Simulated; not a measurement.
# Angle-resolved view of monolayer T-CdCl2, part 2 of 3

Aim: the bands that angle-resolved photoemission would see on monolayer T-CdCl2, and the vacuum level.

DFT, PBEsol, plane-wave PAW, default files, scalar-relativistic (the session's first sound run).

So far, gap on the k-mesh (eV): step 2 (relaxation) 4.02.

### Step 3. Bands by layer

The main run: bands along the zone's path, the projected DOS and the planar potential.

input.yaml

```yaml
crystal:
  lattice:
    - [3.7810932086, 0.0, 0.0]
    - [-1.8905466043, 3.2745227728, 0.0]
    - [0.0, 0.0, 17.91]
  atoms:
    - { symbol: Cl, position: [0.3333333333, 0.6666666667, 0.5806831616] }
    - { symbol: Cd, position: [0.6666666667, 0.3333333333, 0.5] }
    - { symbol: Cl, position: [0.0, 0.0, 0.4193168384] }
kpoints:
  mp_grid: { grid: [12, 12, 1] }
scf:
  occupations: { method: fermi_dirac, width: 0.02 }
  n_extra_bands: 8
hamiltonian:
  xc: pbesol
  pseudopotentials: { kind: paw }
output:
  forces: true
  write_potential: true
  volumetric_format: []
  efg: { contact_densities: true }
  dos:
    projected: true
    de: 0.05
    e_range: [-30, 12]
    method: { smearing: { sigma: 0.12, scheme: gaussian } }
  eigenstates:
    kpoints:
      - [0.33333333, 0.33333333, 0.0]
      - [0.31666667, 0.31666667, 0.0]
      - [0.3, 0.3, 0.0]
      - [0.28333333, 0.28333333, 0.0]
      - [0.26666667, 0.26666667, 0.0]
      - [0.25, 0.25, 0.0]
      # [... 40 more points ...]
      - [0.36666667, 0.26666667, 0.0]
      - [0.35, 0.3, 0.0]
    e_range: [-8.0, 6.0]
    unfold:
      supercell_matrix: [[1, 0, 0], [0, 1, 0], [0, 0, 1]]
      layers:
        axis: 3
        edges: [0.195422, 0.43907, 0.45938, 0.54062, 0.56093, 0.804578]
```

Started as:

```console
$ dft run input.yaml --threads 2 --pin off --max-ram 4096MiB --backend cpu --events-out ev --progress --plain --runs-dir out
```

Numbers of over 12 decimals in the logs are rounded to 6 here.

Log:

```text
[...]
Cd: output.efg is read without spin–orbit coupling, which moves field gradients at and beside such atoms by some per cent and up to a factor of two; PAW files take it under magnetization.noncollinear and magnetization.spin_orbit
[...]
Crystal: 3 atoms, lattice volume = 221.749 Å³
Basis set: ecut = 420 eV, 4379 PW (Γ), exchange–correlation on 54×54×240 points (8 copies of the dense FFT grid, shifted against one another)
Bands: 25, of which v1, the nominal top of the filled ones, is band 17 counted from 1 (16 counted from 0)
Symmetry: 12 space group operations
[...]
k-points: 19 of 144
[...]
SCF iter   1: F=—  HF=-10308.938557 eV  |F-HF|=—  |Δ(HF+E_count)|=         —  Δρ=2.97e-3  dr2=2.48e-2  ethr=1.77e-3  ⟨swp⟩=9.4  Hψ=2885  notcnv=0  defer=1
[...]
SCF iter   7: F=-10308.930280 eV  HF=-10308.930280 eV  |F-HF|=5.91e-10  |Δ(HF+E_count)|=   2.08e-8  Δρ=1.04e-6  dr2=2.44e-9  ethr=2.94e-10  ⟨swp⟩=11.7  Hψ=3122  notcnv=0
SCF 1 converged in 7 iterations: F = -10308.930280 eV  dr2 = 2.44e-9
[...]
NSCF: frozen V_eff on 48 k-points
SCF converged after 7 iterations
Free energy (F): -10308.930280 eV
[...]
Internal energy: -10308.930280 eV  (E = F + TS)
E sigma→0 (E₀):  -10308.930280 eV
Fermi energy:    -1.931713 eV
[...]
--- Forces (eV/Å), atoms counted from 1 ---
  atom   1  Cl    -0.00000000    -0.00000000     0.01957394
  atom   2  Cd     0.00000000     0.00000000     0.00000000
  atom   3  Cl    -0.00000000     0.00000000    -0.01957394
  max |Σ_I F_I| component: 3.70e-17 eV/Å
--- PAW observables at the nuclei: V_zz in 10²¹ V/m², potentials from the cell's mean, atoms counted from 1 ---
  atom   1  Cl V_zz =    -2.749677   η = 0.0000   by run symmetry: allowed
            electrostatic potential = -1766.629427 V   contact ρ = 24019.215575 e/Å³
  atom   2  Cd V_zz =    +1.479101   η = 0.0000   by run symmetry: allowed
            electrostatic potential = -7693.820115 V   contact ρ = 1034340.932237 e/Å³
  atom   3  Cl V_zz =    -2.749677   η = 0.0000   by run symmetry: allowed
            electrostatic potential = -1766.629427 V   contact ρ = 24019.215575 e/Å³
--- Band table (eV; the first three rows and the last of 19) ---
  k-point 0: bands = [... 13 lower, -4.5865, -4.5865, -3.9603, -3.9603, 0.0611, 2.1578, 3.6964, 3.7660, ... 4 higher]
  k-point 1: bands = [... 13 lower, -4.7197, -4.6403, -4.1335, -3.9750, 0.2651, 2.4179, 3.7522, 3.8490, ... 4 higher]
  k-point 2: bands = [... 13 lower, -4.7950, -4.6819, -4.4908, -4.0043, 0.7173, 2.9812, 3.8440, 4.0945, ... 4 higher]
  k-point 18: bands = [... 13 lower, -6.1419, -5.8635, -4.3266, -4.3266, 1.4737, 4.4478, 4.4478, 5.8435, ... 4 higher]
```

Run time: 6.7 s. Hardware: 2 threads of AMD EPYC 7R43, shared host; peak memory 0.59 GiB.

This step gave:

* free energy: -10308.9303 eV
* Fermi energy: -1.932 eV
* zero of energy: valence-band maximum
* share of occupied states in no projected shell: 0.0074 of the occupied states in the window

A(k,E), total over k along the path and E. Zero: valence-band maximum.

Ten even steps from '_' (0.02 eV⁻¹) to '@' (3.62 eV⁻¹), each cell a mean:
```
::::::----------..________________::----::::......::----::::
______________..----..______..::--::......::----::..________
__________________..----------..____________________________
________________________....________________________________
____________________________________________________________
____________________________________________________________
____________________________________________________________
____________________________________________________________
____________________________________________________________
____________________________________________________________
......::::....::::--++**##**++==------------====--::::......
##********####%%%%##############**++++++++++++++++******####
......::--==++++##@@@@%%##%%@@@@@@%%**--::..................
..::--==----++##++::..........::======**##########**==--::..
##**++++****==..__________________::----........::--==++####
++++++==--..________............____..::----......::--==++++
..........::--------------------------::::::======--::......
----------::....____________________..::--------------------
____________________________________________________________
____________________________________________________________
____________________________________________________________
________________________________________....::::::......____
```
Columns: k along the path (Å⁻¹) from 0 to 2.62; rows upwards: E (eV) from -5.67 to 5.39.

A(k,E), top over k along the path and E. Zero: valence-band maximum.

Ten even steps from '0' (0.01 eV⁻¹) to '9' (1.24 eV⁻¹), each cell a mean:
```
112222220000000001221100112211
000000002200000121001122110000
000000000022222100000000000000
000000000000000000000000000000
000000000000000000000000000000
000000000000000000000000000000
000000000000000000000000000000
000000000000000000000000000000
000000000000000000000000000000
000000000000100000000000000000
111111122457775433333344322111
666566788878888765555444456666
111234557998789998632111111111
123433475211111244467776654321
764456410000000001321111234567
454421000000000000023211123444
111111222222222222221233332111
222221100000000000112222222222
000000000000000000000000000000
000000000000000000000000000000
000000000000000000000000000000
000000000000000000000000000000
```
Columns: k along the path (Å⁻¹) from 0 to 2.62; rows upwards: E (eV) from -5.67 to 5.39.

A(k,E), middle over k along the path and E. Zero: valence-band maximum.

Ten even steps from '0' (0.00 eV⁻¹) to '9' (0.72 eV⁻¹), each cell a mean:
```
455666651000000013565322256654
000000125410001353223455531000
000000000245455200000000000000
000000000001210000000000000000
000000000000000000000000000000
000000000000000000000000000000
000000000000000000000000000000
000000000000000000000000000000
000000000000000000000000000000
000000000000000000000000000000
111221112234543222222333322111
776656665554445555555555556677
111223335765556665422111111111
112333564100000133345666654211
665666410000000002431111124566
665421101111211111124311123466
111223455555555555433344443211
555543211000000001234566655555
000000000000000000000011111100
000000000000000000000000000000
000000000000000000001111111100
123331000000000000015799987521
```
Columns: k along the path (Å⁻¹) from 0 to 2.62; rows upwards: E (eV) from -5.67 to 5.39.

Peaks of A(k,E) at the labelled points: for each region the eleven nearest the zero at most, each over 6 % of that point's highest, and the highest may be left out; weight and spread sum the levels within three half widths or 0.3 eV, so near peaks share levels. Peaks of the spectral function:

```tsv
point	weight on	E (eV)	A (1/eV)	weight near the peak	rms spread of levels (eV)
K	total	-3.39	2.216	1	0
K	total	-2.17	4.792	3	0.131
K	total	-0.37	4.295	2	0
K	total	5.43	2.125	1	0
K	top	-3.39	0.599	0.268	0
K	top	-2.17	1.443	0.964	0.136
K	top	-1.93	1.125	0.964	0.136
K	top	-0.37	1.346	0.627	0
K	top	5.43	0.511	0.24	0
K	middle	-3.39	0.599	0.273	0
K	middle	-2.17	1.148	0.588	0.089
K	middle	-0.37	0.873	0.407	0
K	middle	5.43	0.824	0.388	0
Γ	total	-2.81	2.167	1	0
Γ	total	-0.65	5.39	3	0.084
Γ	total	-0.01	4.543	2	0
Γ	total	4.03	2.149	1	0
Γ	top	-2.81	0.544	0.249	0
Γ	top	-0.63	1.964	1.058	0.081
Γ	top	-0.01	1.64	0.723	0
Γ	top	4.03	0.497	0.23	0
Γ	middle	-2.81	0.748	0.35	0
Γ	middle	-0.77	0.572	0.338	0.089
Γ	middle	-0.01	0.645	0.289	0
Γ	middle	4.03	0.641	0.301	0
M	total	-3.37	2.318	1	0
M	total	-2.83	2.343	1	0
M	total	-1.47	3.979	2	0.046
M	total	-0.17	3.578	2	0.069
M	total	4.83	2.141	1	0
M	top	-3.37	0.602	0.256	0
M	top	-2.83	0.743	0.323	0
M	top	-1.47	1.308	0.659	0.046
M	top	-0.13	1.174	0.651	0.068
M	top	4.83	0.507	0.237	0
M	middle	-3.37	0.73	0.322	0
M	middle	-2.83	0.46	0.185	0
M	middle	-1.45	0.681	0.336	0.045
M	middle	-0.21	0.699	0.374	0.065
M	middle	4.83	0.8	0.375	0
```

The DOS has structure finer than the step of the table below, so its rows give means over 1 eV, whole bins alone (the curve runs from -15.5 to 9.40 eV). Peaks (eV: height): total -13.1: 11.8, -6.0: 19.1, -1.4: 5.37, -0.2: 8.90; Cl 3p -3.3: 3.03, -1.4: 5.15, -0.2: 8.26; Cd 4d -6.0: 18.3; Cl 3s -13.1: 11.3; Cd 5s -13.5: 0.268, -3.3: 1.26, 5.2: 1.96.

* holds the states left over by the projection beside any projected weight of its own. The DOS by E, zero at the valence-band maximum; means over each step; values in states/eV/cell:

```tsv
E (eV)	total	Cl 3p	Cd 4d	Cl 3s	Cd 5s	Cd 5p*
-14	0.405	0.00298	5.5e-4	0.338	0.0638	8.2e-5
-13	3.59	0.0158	0.0790	3.41	0.0842	0.00102
-12	0	0	0	0	0	0
-11	0	0	0	0	0	0
-10	0	0	0	0	0	0
-9	0	0	0	0	0	0
-8	0	0	0	0	0	0
-7	0.384	0.0293	0.352	0.00107	2.8e-4	7.3e-4
-6	9.62	0.422	9.09	0.0758	0.0167	0.0117
-5	7.8e-5	0	7.4e-5	0	0	0
-4	0.0758	0.0495	0.00376	9.6e-4	0.0212	4.0e-4
-3	2.44	1.75	0.0933	0.0800	0.484	0.0303
-2	2.55	2.40	0.0639	0.00608	0.00347	0.0806
-1	3.31	3.18	0.0648	0.00491	0.00376	0.0602
0	3.63	3.37	0.242	0.00136	6.2e-4	0.0154
1	0	0	0	0	0	0
2	0	0	0	0	0	0
3	0	0	0	0	0	0
4	0.125	0.0323	1.1e-4	0.0138	0.0763	0.00257
5	1.84	0.541	9.1e-4	0.0583	1.11	0.133
6	0.121	0.0106	2.0e-5	3.8e-4	0.0209	0.0894
7	1.18	0.0214	1.5e-4	0.00278	0.0158	1.14
8	2.28	0.0348	3.2e-4	0.00168	0.0108	2.23
```

This run's widths, added to any smearing of the DOS itself: Gaussian 0.45 eV, Lorentzian 0.05 eV plus 0.03 an eV of depth. Table of intensity by binding energy, zero at the valence-band maximum; values in % of the maximum within 13 eV:

```tsv
binding energy (eV)	100 eV	1486.7 eV	8047.8 eV
-1.0	0.712	0.159	0.196
-0.5	2.57	0.424	0.421
0.0	51.2	7.17	5.95
0.5	69.6	9.22	7.63
1.0	43.1	4.80	4.08
1.5	55.3	6.12	5.34
2.0	33.1	4.05	3.86
2.5	26.5	3.50	4.75
3.0	26.7	4.81	15.1
3.5	19.1	3.92	13.1
4.0	2.73	1.15	1.99
4.5	2.07	1.54	1.81
5.0	3.67	3.37	3.56
5.5	18.3	18.3	18.5
6.0	92.2	92.8	93.0
6.5	58.9	57.6	57.4
7.0	8.30	7.99	8.13
7.5	2.49	2.32	2.53
8.0	1.36	1.19	1.45
8.5	0.937	0.762	1.08
9.0	0.757	0.560	0.958
9.5	0.697	0.461	0.973
10.0	0.723	0.425	1.11
10.5	0.847	0.444	1.41
11.0	1.13	0.535	1.99
11.5	1.77	0.774	3.26
12.0	3.54	1.47	6.70
12.5	11.9	4.79	22.8
13.0	48.5	19.4	93.3
13.5	37.5	15.0	73.5
14.0	9.86	3.96	19.5
14.5	3.11	1.27	6.06
15.0	1.54	0.637	2.95
```

Maxima picked by a test of local sharpness, so broad peaks and shoulders can be missing; peaks within 0.45 eV of a curve's cut are left out. Valence peaks, by row:

```tsv
photon energy (eV)	binding energy (eV)	height (% of the maximum within 13 eV)	main shell	its share (%)
100	13.17	55.41	Cl 3s	97.81
100	6.121	100	Cd 4d	91.7
100	3.221	28.97	Cl 3p	85.83
100	1.421	56.46	Cl 3p	98.34
100	0.2714	86.57	Cl 3p	95.65
1487	13.17	22.13	Cl 3s	95.39
1487	6.121	100	Cd 4d	98.74
1487	3.221	5.549	Cl 3p	42.69
1487	1.421	6.229	Cl 3p	84.93
1487	0.2714	11.9	Cl 3p	66.28
8048	13.17	107	Cl 3s	97.32
8048	6.121	100	Cd 4d	96.23
8048	3.221	19.15	Cd 5s	68.62
8048	1.421	5.408	Cl 3p	70.48
8048	0.2714	9.835	Cl 3p	57.8
```

From the valence-band maximum. Table of planar mean, electrostatic potential by z:

z (Å), planar mean, electrostatic potential (eV) and a bar from the least value:
```
        0       7.88 ##############################
        1       7.88 ##############################
        2       7.88 ##############################
        3       7.88 ##############################
        4       7.88 ##############################
        5       7.87 ##############################
        6       7.66 #############################
        7       1.58 #############
        8      -1.96 ###
        9      -3.23 
       10      -2.30 ###
       11       2.84 ################
       12       7.71 ##############################
       13       7.88 ##############################
       14       7.88 ##############################
       15       7.88 ##############################
       16       7.88 ##############################
       17       7.88 ##############################
```

The intensity has structure finer than the step of the table below, so its rows give means over 1 eV, whole bins alone (the curve runs from -15.5 to 1.40 eV). Peaks (eV: height): Cl K-beta -0.4: 99.5; Cl K-beta, E along x -0.3: 88.1; Cl K-beta, E along y -0.3: 88.1; Cl K-beta, E along z -0.4: 124; Cl L2,3 -13.2: 99.2.

Shapes are the site's partial DOS without matrix elements, which overweights lines from ligand s bands. The intensity by emission energy less the core level's binding energy, zero at the valence-band maximum; means over each step; values in % of the unpolarised maximum:

```tsv
emission energy less the core level's binding energy (eV)	Cl K-beta	Cl K-beta, E along x	Cl K-beta, E along y	Cl K-beta, E along z	Cl L2,3
-14	0.374	0.288	0.288	0.547	22.0
-13	0.510	0.367	0.367	0.796	66.9
-12	0.409	0.378	0.378	0.470	7.42
-11	0.463	0.462	0.462	0.465	1.83
-10	0.595	0.607	0.607	0.573	0.841
-9	0.838	0.867	0.867	0.781	0.491
-8	1.41	1.49	1.49	1.25	0.342
-7	4.27	4.73	4.73	3.34	0.470
-6	8.06	8.43	8.43	7.30	1.88
-5	4.96	5.15	5.15	4.58	0.275
-4	13.6	14.9	14.9	11.1	0.352
-3	39.9	41.0	41.0	37.8	2.01
-2	62.7	66.5	66.5	55.2	0.339
-1	83.9	81.1	81.1	89.4	0.209
0	68.5	63.1	63.1	79.2	0.0965
```

Window up to 9.4 eV. Shell moments, by row:

```tsv
element	shell	occupied states an atom	centre of occupied part (eV)	rms width of occupied part (eV)	centre up to the window's top (eV)	rms width up to the window's top (eV)
Cl	3s	1.958	-12.82	1.853	-12.47	3.079
Cl	3p	5.604	-1.548	1.469	-1.144	2.191
Cd	5s	0.6784	-5.509	4.231	1.348	5.684
Cd	5p*	0.2003	-2.052	1.557	8.019	1.934
Cd	4d	9.99	-5.969	1.271	-5.966	1.283
```

Broadened DOS, unweighted empty DOS against E, zero at the valence-band maximum; read off at these points:

```tsv
E (eV)	broadened DOS, unweighted empty DOS (states/eV/cell)
3.250	1.1e-4
3.500	0.00329
3.750	0.0298
4.000	0.124
4.250	0.257
4.500	0.510
4.750	1.23
5.000	2.25
5.154	2.46
5.250	2.26
5.500	1.09
5.750	0.230
6.000	0.0796
6.250	0.157
6.500	0.293
6.750	0.769
7.000	1.52
7.250	1.70
7.500	1.76
7.750	2.16
8.000	2.16
8.250	2.36
8.500	2.92
8.750	3.16
```

Recipe: projected DOS times atomic cross section and asymmetry factor (linear light, 0° from the polarisation), occupied states only, Fermi edge at 300 K, a Lorentzian width of 0.05 eV growing by 0.03 eV per eV of binding energy, and a resolution of 0.45 eV. Each atom is damped by exp[−depth/(λ cos θ)], θ = 60° from the normal, λ from the universal curve. Curves are cut 10 eV under the photon energy, above any shell that the free atom's threshold puts out of reach, or at the lower edge of the window: 15.5 eV at 100 eV, 15.5 eV at 1486.7 eV and 15.5 eV at 8047.8 eV. A star in tables and legends marks shells that hold the states left over by the projection (0.7 % of the filled ones), a stand-in for orbitals that the files don't project on. Matrix elements of the solid and inelastic losses aren't modelled, nor non-dipole terms, which matter above 3 keV.

How the area divides among the shells (%):

```tsv
shell	100 eV	1486.7 eV	8047.8 eV
Cl 3s	19.8	17.6	49.9
Cl 3p	51.3	11.2	4.6
Cd 5s	0.4	0.9	5.9
Cd 4d	28.5	70.3	39.3
```

Cross sections used, in Mb an electron:

```tsv
shell	100 eV	1486.7 eV	8047.8 eV
Cl 3s	0.13	0.0012	2.0e-5
Cl 3p	0.15	3.8e-4	1.4e-6
Cd 5s	0.020	3.6e-4	1.4e-5
Cd 4d	0.086	0.0026	1.1e-5
```

[end of part 2 of 3]

[Logs are printed without paths, hosts, clocks, repeated set-up lines and the standing remarks that a program may print on its own settings, such as how far it seeks lower states.]

[Hosts, paths, dates, database ids (printed as entryN), source tags and the programs' standing remarks are cut or masked in the printed files.]

[Maps of the electrostatic potential energy from the program leave out the sawtooth potential of an applied field or a dipole correction, so their vacuum need not be flat; work functions include it.]
